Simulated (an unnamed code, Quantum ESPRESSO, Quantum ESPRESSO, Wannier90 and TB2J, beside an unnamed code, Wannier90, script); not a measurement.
## TB2J couplings of AlNi3 against the force theorem without a model

How far can couplings from a Wannier model of AlNi3 be trusted?

Main program and level: Quantum ESPRESSO, Wannier90 and TB2J, beside the unnamed code; PBE, plane waves, collinear spins.

## 1. Set-up

The structure is cubic, space group Pm-3m (No. 221). The conventional cell has a = 3.523 Å, b = 3.523 Å, c = 3.523 Å, α = 90.00°, β = 90.00°, γ = 90.00°. Al has 12 Ni at 2.49 Å nearest. Ni has 4 Al at 2.49 Å and 8 Ni at 2.49 Å nearest. Farther neighbours are not listed.

Structure file:

```cif
data_structure
_symmetry_space_group_name_H-M 'Pm-3m'
_symmetry_Int_Tables_number 221
_cell_length_a 3.5231
_cell_length_b 3.5231
_cell_length_c 3.5231
_cell_angle_alpha 90.000
_cell_angle_beta 90.000
_cell_angle_gamma 90.000
_cell_volume 43.73
loop_
_atom_site_label
_atom_site_type_symbol
_atom_site_symmetry_multiplicity
_atom_site_Wyckoff_symbol
_atom_site_fract_x
_atom_site_fract_y
_atom_site_fract_z
_atom_site_occupancy
Al1 Al 1 a 0.00000 0.00000 0.00000 1
Ni1 Ni 3 c 0.00000 0.50000 0.50000 1
```

The cell is taken from the Materials Project. The cell comes from a database of computed structures and need not be a phase that has been made.

## 2. Collinear state

Isotropic couplings come from the two spin channels of a collinear state, so this run has no spin–orbit coupling. It also sets the energy scale for the windows.

Starting order: signs ++− on the magnetic atoms.

Input file scf.in:

```
&control
  calculation = 'scf', prefix = 'w', outdir = './tmp', pseudo_dir = './pseudo'
/
&system
  ibrav = 0, nat = 4, ntyp = 3
  ecutwfc = 74
  occupations = 'smearing', smearing = 'fd', degauss = 0.003675
  nbnd = 46
  nspin = 2
  starting_magnetization(2) = 0.083
  starting_magnetization(3) = -0.083
/
&electrons
  conv_thr = 1e-09, mixing_beta = 0.4, mixing_mode = 'plain', electron_maxstep = 100
/
CELL_PARAMETERS angstrom
 3.52305473 0.00000000 0.00000000
 0.00000000 3.52305473 0.00000000
 0.00000000 0.00000000 3.52305473
ATOMIC_SPECIES
 Al 1.0 Al.upf
 Ni1 1.0 Ni.upf
 Ni2 1.0 Ni.upf
ATOMIC_POSITIONS crystal
 Al 0.00000000 0.00000000 0.00000000
 Ni1 0.00000000 0.50000000 0.50000000
 Ni1 0.50000000 0.00000000 0.50000000
 Ni2 0.50000000 0.50000000 0.00000000
K_POINTS automatic
 5 5 5 0 0 0
```

Launch:

```
OMP_NUM_THREADS=1 mpirun -n 2 pw.x -nk 2 -in scf.in > scf.out
```

Output:

```text
[excerpt: banner, timings and solver notes left out]
Program PWSCF v.7.5 starts
     bravais-lattice index     =            0
     lattice parameter (alat)  =       6.6576  a.u.
     unit-cell volume          =     295.0902 (a.u.)^3
     number of atoms/cell      =            4
     number of atomic types    =            3
     number of electrons       =        57.00
     number of Kohn-Sham states=           46
     kinetic-energy cutoff     =      74.0000  Ry
     charge density cutoff     =     296.0000  Ry
     scf convergence threshold =      1.0E-09
     mixing beta               =       0.4000
     number of iterations used =            8  plain     mixing
     Exchange-correlation= PBE
                           (   1   4   3   4   0   0   0)
     celldm(1)=   6.657609  celldm(2)=   0.000000  celldm(3)=   0.000000
     celldm(4)=   0.000000  celldm(5)=   0.000000  celldm(6)=   0.000000
     crystal axes: (cart. coord. in units of alat)
               a(1) = (   1.000000   0.000000   0.000000 )
               a(2) = (   0.000000   1.000000   0.000000 )
               a(3) = (   0.000000   0.000000   1.000000 )
     reciprocal axes: (cart. coord. in units 2 pi/alat)
               b(1) = (  1.000000  0.000000  0.000000 )
               b(2) = (  0.000000  1.000000  0.000000 )
               b(3) = (  0.000000  0.000000  1.000000 )
     PseudoPot. # 1 for Al read from file:
     ./pseudo/Al.upf
     Pseudo is Norm-conserving + core correction, Zval =  3.0
     Generated using ONCVPSP code by D. R. Hamann
     PseudoPot. # 2 for Ni read from file:
     ./pseudo/Ni.upf
     Pseudo is Norm-conserving + core correction, Zval = 18.0
     Generated using ONCVPSP code by D. R. Hamann
     PseudoPot. # 3 for Ni read from file:
     ./pseudo/Ni.upf
     Pseudo is Norm-conserving + core correction, Zval = 18.0
     Generated using ONCVPSP code by D. R. Hamann
     atomic species   valence    mass     pseudopotential
     Al                3.00     1.00000     Al( 1.00)
     Ni1              18.00     1.00000     Ni( 1.00)
     Ni2              18.00     1.00000     Ni( 1.00)
     Starting magnetic structure
     atomic species   magnetization
     Al              0.000
     Ni1             0.083
     Ni2            -0.083
[... cut ...]
   -86.2810 -86.2740 -86.2713 -46.6902 -46.6390 -46.6378 -46.6352 -46.6271
   -46.5927 -46.5763 -46.5347 -46.4852  10.0507  11.8559  11.9977  13.5491
    13.6486  14.2255  14.2282  14.4438  14.7653  15.1924  15.4430  15.5935
    15.7242  15.8412  15.9101  16.2898  16.4121  17.9381  18.6744  23.3676
    25.0509  25.3766  26.1536  27.7175  28.6905  29.3829  30.1518  31.3775
    33.8226  36.0797  37.1497  38.7056  39.5867  41.4753
          k = 0.2000 0.4000 0.2000 (  3174 PWs)   bands (ev):
   -86.2846 -86.2740 -86.2682 -46.6783 -46.6643 -46.6624 -46.6221 -46.6040
   -46.5943 -46.5902 -46.5085 -46.4978   9.2715  11.3780  12.9527  13.6041
    13.7111  14.0848  14.1707  14.6267  14.6786  14.7942  15.6087  15.7171
    15.8081  15.8885  16.0927  16.4650  16.8079  19.1235  19.2746  21.8395
    21.9692  25.8554  27.3402  27.8102  28.4661  30.1593  31.6942  32.2610
    33.8118  35.5817  36.3112  37.9592  38.9536  39.5670
          k = 0.4000 0.4000 0.2000 (  3177 PWs)   bands (ev):
   -86.2804 -86.2747 -86.2719 -46.6910 -46.6711 -46.6668 -46.6224 -46.6009
   -46.5995 -46.5767 -46.5123 -46.4862  10.3436  12.0048  12.2043  13.4296
    13.8730  14.1461  14.2994  14.5377  14.8121  14.8692  15.3609  15.6986
    15.7079  15.9307  16.0302  16.4462  16.6216  17.7258  18.3521  21.3764
    23.0909  23.2681  25.6428  28.5706  31.4240  31.7538  32.1098  34.0960
    34.4655  36.5647  37.4178  38.7864  38.8359  40.4770
     the Fermi energy is    16.7408 ev
!    total energy              =   -1011.41794335 Ry
     estimated scf accuracy    <          1.5E-10 Ry
     smearing contrib. (-TS)   =      -0.00191046 Ry
     internal energy E=F+TS    =   -1011.41603288 Ry
     The total energy is F=E-TS. E is the sum of the following terms:
     one-electron contribution =    -598.34696719 Ry
     hartree contribution      =     334.38770815 Ry
     xc contribution           =    -130.93694952 Ry
     ewald contribution        =    -616.51982432 Ry
     total magnetization       =     0.59 Bohr mag/cell
     absolute magnetization    =     0.79 Bohr mag/cell
     convergence has been achieved in  17 iterations
     XML data file, charge density, pseudopotentials, collected wavefunctions
     Called by init_run:
     Called by electrons:
     Called by c_bands:
     Called by *egterg:
     Called by h_psi:
                                        0.00s GPU  (    1025 calls)
     General routines
     Parallel routines
=------------------------------------------------------------------------------=
   JOB DONE.
=------------------------------------------------------------------------------=
=------------------------------------------------------------------------------=
   JOB DONE.
=------------------------------------------------------------------------------=
```

The job ended after 69 s (2 MPI ranks of Arm Neoverse V1, shared host; 2.3 min of CPU time).

This step gave:

```yaml
fermi_energy: 16.74 eV
magnetization: 0.59 μB
absolute_magnetization: 0.79 μB
```

Spin moment in the sphere by atom:

```csv
atom,spin moment in the sphere (μB)
Al1,-0.019
Ni2,0.225
Ni3,0.225
Ni4,0.225
```

The largest moment ends at 0.23 μB, far under the largest typed one.

## 3. Non-self-consistent run

This interface needs every point of a uniform mesh, without symmetry, and many empty states for the outer window.

Input file nscf.in:

```
&control
  calculation = 'nscf', prefix = 'w', outdir = './tmp', pseudo_dir = './pseudo', verbosity = 'low'
/
&system
  ibrav = 0, nat = 4, ntyp = 3
  ecutwfc = 74
  occupations = 'smearing', smearing = 'fd', degauss = 0.003675
  nbnd = 76
  nspin = 2
  starting_magnetization(2) = 0.083
  starting_magnetization(3) = -0.083
  nosym = .true., noinv = .true.
/
&electrons
  conv_thr = 1e-09, mixing_beta = 0.4, mixing_mode = 'plain', electron_maxstep = 100, diago_full_acc = .true.
/
CELL_PARAMETERS angstrom
 3.52305473 0.00000000 0.00000000
 0.00000000 3.52305473 0.00000000
 0.00000000 0.00000000 3.52305473
ATOMIC_SPECIES
 Al 1.0 Al.upf
 Ni1 1.0 Ni.upf
 Ni2 1.0 Ni.upf
ATOMIC_POSITIONS crystal
 Al 0.00000000 0.00000000 0.00000000
 Ni1 0.00000000 0.50000000 0.50000000
 Ni1 0.50000000 0.00000000 0.50000000
 Ni2 0.50000000 0.50000000 0.00000000
K_POINTS crystal
27
 0.0000000000 0.0000000000 0.0000000000 0.03703704
 0.0000000000 0.0000000000 0.3333333333 0.03703704
 0.0000000000 0.0000000000 0.6666666667 0.03703704
 ... (the rest of the uniform mesh)
```

Launch:

```
OMP_NUM_THREADS=1 mpirun -n 2 pw.x -nk 2 -in nscf.in > nscf.out
```

Output:

```text
[excerpt: banner, timings and solver notes left out]
[banner, memory and clock lines left out]
     bravais-lattice index     =            0
     lattice parameter (alat)  =       6.6576  a.u.
     unit-cell volume          =     295.0902 (a.u.)^3
     number of atoms/cell      =            4
     number of atomic types    =            3
     number of electrons       =        57.00
     number of Kohn-Sham states=           76
     kinetic-energy cutoff     =      74.0000  Ry
     charge density cutoff     =     296.0000  Ry
[...]
36.2180  36.5263  36.8829  36.8829  38.9971  39.7216  39.7216  41.0803
    41.0803  45.1748  45.6961  45.6961  47.4242  47.4242  48.6226  48.8831
    50.3825  51.0566  51.7132  51.7132  54.3469  54.3469  55.5852  55.5852
    58.6633  60.5865  60.5865  62.1961  62.1961  63.3917  63.6740  64.5241
    64.5241  66.9721  66.9721  67.0946
     the Fermi energy is    16.9268 ev
     (compare with:    16.7408 eV, computed in scf)
     XML data file, pseudopotentials, collected wavefunctions
                                        0.00s GPU  (     961 calls)
                                        0.00s GPU  (     961 calls)
```

Run time: 86 s. Hardware: 2 MPI ranks; 2.9 min of CPU time.

## 4. The interface to Wannier90, spin up

Overlaps and projections are written for Wannier90; the same call with spin_component = 'down' serves the other channel.

Input file pw2wan.in:

```
&inputpp
  outdir = './tmp', prefix = 'w', seedname = 'w_up'
  write_mmn = .true., write_amn = .true., spin_component = 'up'
/
```

Launch:

```
OMP_NUM_THREADS=1 mpirun -n 2 pw2wannier90.x -in pw2wan.in > pw2wannier90_up.out
```

Output:

```text
[excerpt: banner, timings and solver notes left out]
[banner, memory and clock lines left out]
     Reading nscf_save data
     ./tmp/w.save/
     IMPORTANT: XC functional enforced from input :
     Exchange-correlation= PBE
                           (   1   4   3   4   0   0   0)
     Any further DFT definition will be discarded
     Please, verify this is what you really want
     Reading collected, re-writing distributed wavefunctions
      Spin CASE ( up )
  Wannier mode is: standalone
  -----------------
  *** Reading nnkp
  -----------------
[...]
[... cut ...]
    0.500000    0.500000    0.000000  2  4  1    1.000000
    0.500000    0.500000    0.000000  2  5  1    1.000000
  Reading data about k-point neighbours
  All neighbours are found
  Opening pp-files
  *** Compute  A projections
  Number of local k points =       54
  AMN calculated
  ---------------
  *** Compute  M
  ---------------
  Number of local k points =       54
  MMN calculated
  *** Orbital terms are not computed
  *** SHC terms are not computed
  ----------------
  *** Write bands
  ----------------
  *** Plot info is not printed
  *** Parity info is not printed
  ------------
  *** Stop pp
  ------------
     Internal routines:
     Internal routines:
```

It took 18 s on 2 MPI ranks.

## 5. A variant

This run tests a mistake that is easy to make.

Input file w_up.win:

```
num_wann = 31
num_bands = 64
exclude_bands = 1-12
dis_win_max = 17.74
dis_froz_max = 16.74
dis_num_iter = 200
dis_conv_tol = 1e-7
dis_mix_ratio = 0.8
num_iter = 0
conv_tol = 1e-6
conv_window = 4
num_print_cycles = 50
guiding_centres = true
write_hr = true
write_xyz = true
begin projections
f=0.000000,0.000000,0.000000:s;p
f=0.000000,0.500000,0.500000:s;p;d
f=0.500000,0.000000,0.500000:s;p;d
f=0.500000,0.500000,0.000000:s;p;d
end projections
begin unit_cell_cart
ang
 3.52305473 0.00000000 0.00000000
 0.00000000 3.52305473 0.00000000
 0.00000000 0.00000000 3.52305473
end unit_cell_cart
begin atoms_frac
Al 0.00000000 0.00000000 0.00000000
Ni 0.00000000 0.50000000 0.50000000
Ni 0.50000000 0.00000000 0.50000000
Ni 0.50000000 0.50000000 0.00000000
end atoms_frac
mp_grid = 3 3 3
begin kpoints
 0.0000000000 0.0000000000 0.0000000000
 0.0000000000 0.0000000000 0.3333333333
 0.0000000000 0.0000000000 0.6666666667
 ... (the rest of the uniform mesh)
end kpoints
```

Launch:

```
OMP_NUM_THREADS=1 wannier90.x w_up > wannier90_bad.out
```

Output:

```text
[excerpt: banners, tables of k-points and intermediate centres left out]
                                    SYSTEM
                                    ------
                              Lattice Vectors (Ang)
                    a_1     3.523055   0.000000   0.000000
                    a_2     0.000000   3.523055   0.000000
                    a_3     0.000000   0.000000   3.523055
                   Unit Cell Volume:      43.72785  (Ang^3)
                        Reciprocal-Space Vectors (Ang^-1)
                    b_1     1.783448   0.000000   0.000000
[...]
*------------------------------- DISENTANGLE --------------------------------*
 +----------------------------------------------------------------------------+
 |                              Energy  Windows                               |
 |                              ---------------                               |
 |                   Outer:    6.56706  to   17.74000  (eV)                   |
 |                   Inner:    6.56706  to   16.74000  (eV)                   |
 +----------------------------------------------------------------------------+
 Error at k-point    1 ndimwin 19 num_wann 31
 Exiting.......
 dis_windows: Energy window contains fewer states than number of target WFs
 (rank: 0)
```

Elapsed: 1 s, on 1 MPI rank.

The run ended with an error.

The program's message: “dis_windows: Energy window contains fewer states than number of target WFs”

The fault put into the input: an outer window too narrow for the functions.

The subspace is picked from the outer window, which must hold at least as many states as functions at every k-point. Its top has to go up.

## 6. Wannier90, spin up

The subspace is chosen for smoothness across the zone with the frozen states kept; with no localisation steps the functions are the projections of the trial orbitals on that subspace.

w_up.win: that of step 5 with these lines changed.

```diff
@@ -3,4 +3,4 @@
 exclude_bands = 1-12
-dis_win_max = 17.74
-dis_froz_max = 16.74
+dis_win_max = 66.35
+dis_froz_max = 18.74
 dis_num_iter = 200
```

Launch:

```
OMP_NUM_THREADS=1 mpirun -n 2 wannier90.x w_up > wannier90_up.out
```

Output:

```text
[excerpt: banners, tables of k-points and intermediate centres left out]
                                    SYSTEM
                                    ------
                              Lattice Vectors (Ang)
                    a_1     3.523055   0.000000   0.000000
                    a_2     0.000000   3.523055   0.000000
                    a_3     0.000000   0.000000   3.523055
                   Unit Cell Volume:      43.72785  (Ang^3)
                        Reciprocal-Space Vectors (Ang^-1)
                    b_1     1.783448   0.000000   0.000000
[...]
 All done: wannier90 exiting
```

Read from the output:

```yaml
gauge_invariant_spread: 16.06 Å²
diagonal_spread: 0 Å²
off_diagonal_spread: 13.11 Å²
total_spread: 29.17 Å²
```

Interpolated by postw90 (geninterp) along a path through the zone, the model misses the run's bands near the Fermi energy by 56 meV r.m.s. (340 meV at most).

(Continued in part 2 of 2.)

[Logs and program files are shortened in this print: banners, set-up blocks, solver, clock and traceback lines can be left out without a mark of their own.]

[Logs are printed without paths, hosts, clocks, repeated set-up lines and the standing remarks that a program may print on its own settings, such as how far it seeks lower states.]

[Hosts, paths, dates, database ids (printed as entryN), source tags and the programs' standing remarks are cut or masked in the printed files.]

[Where a cell is said to come from a database of computed structures, the database is the Materials Project.]

[Lattice constants of own cells that a recipe calls measured were typed without a cited source.]
